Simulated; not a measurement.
Rows from a G0W0 calculation on ZnSiAs2 (I-42d) (G0W0 on LDA, plane waves, PAW; PAW set soft_1; 4×4×4 mesh, 942 empty bands, screening to 180 eV, PAW set soft_1 files), in eV. Spin-orbit coupling is left out.

| row | Σx | Σc | Vxc | Z |
| --- | --- | --- | --- | --- |
| A | -7.25 | -3.76 | -11.16 | 0.78 |
| B | -17.23 | 0.96 | -15.88 | 0.76 |
| C | -11.41 | -4.02 | -15.94 | 0.77 |
| D | -17.28 | 0.97 | -15.93 | 0.76 |

**Question.** Which rows are filled states and which are empty ones, and how can one tell?

Filled: B and D. Empty: A and C. The sign of Σc tells: for a filled state bare exchange, which holds its interaction with itself, lies below Vxc (Σx − Vxc is -1.3 eV or lower here) and screening gives part back as a positive Σc. For an empty state Σx lies above Vxc (+3.9 eV or more) and the Coulomb hole leaves Σc negative.

Measured cost: 39 s on 1 × NVIDIA GB200 (shared by up to 2 runs) with 24 threads of Arm Neoverse V2, shared host (G0W0, LDA, ZnSiAs2, 8 atoms, k-mesh 4×4×4, cutoff 420 eV, 942 empty bands, screening cutoff 180 eV, contour deformation).

[Runs of the session that timed out or met a known fault of the program may be left out.]

[Cells called generated may have been cut or substituted from an entry of the Crystallography Open Database or the Materials Project.]

[Hosts, paths, dates, database ids (printed as entryN), source tags and the programs' standing remarks are cut or masked in the printed files.]
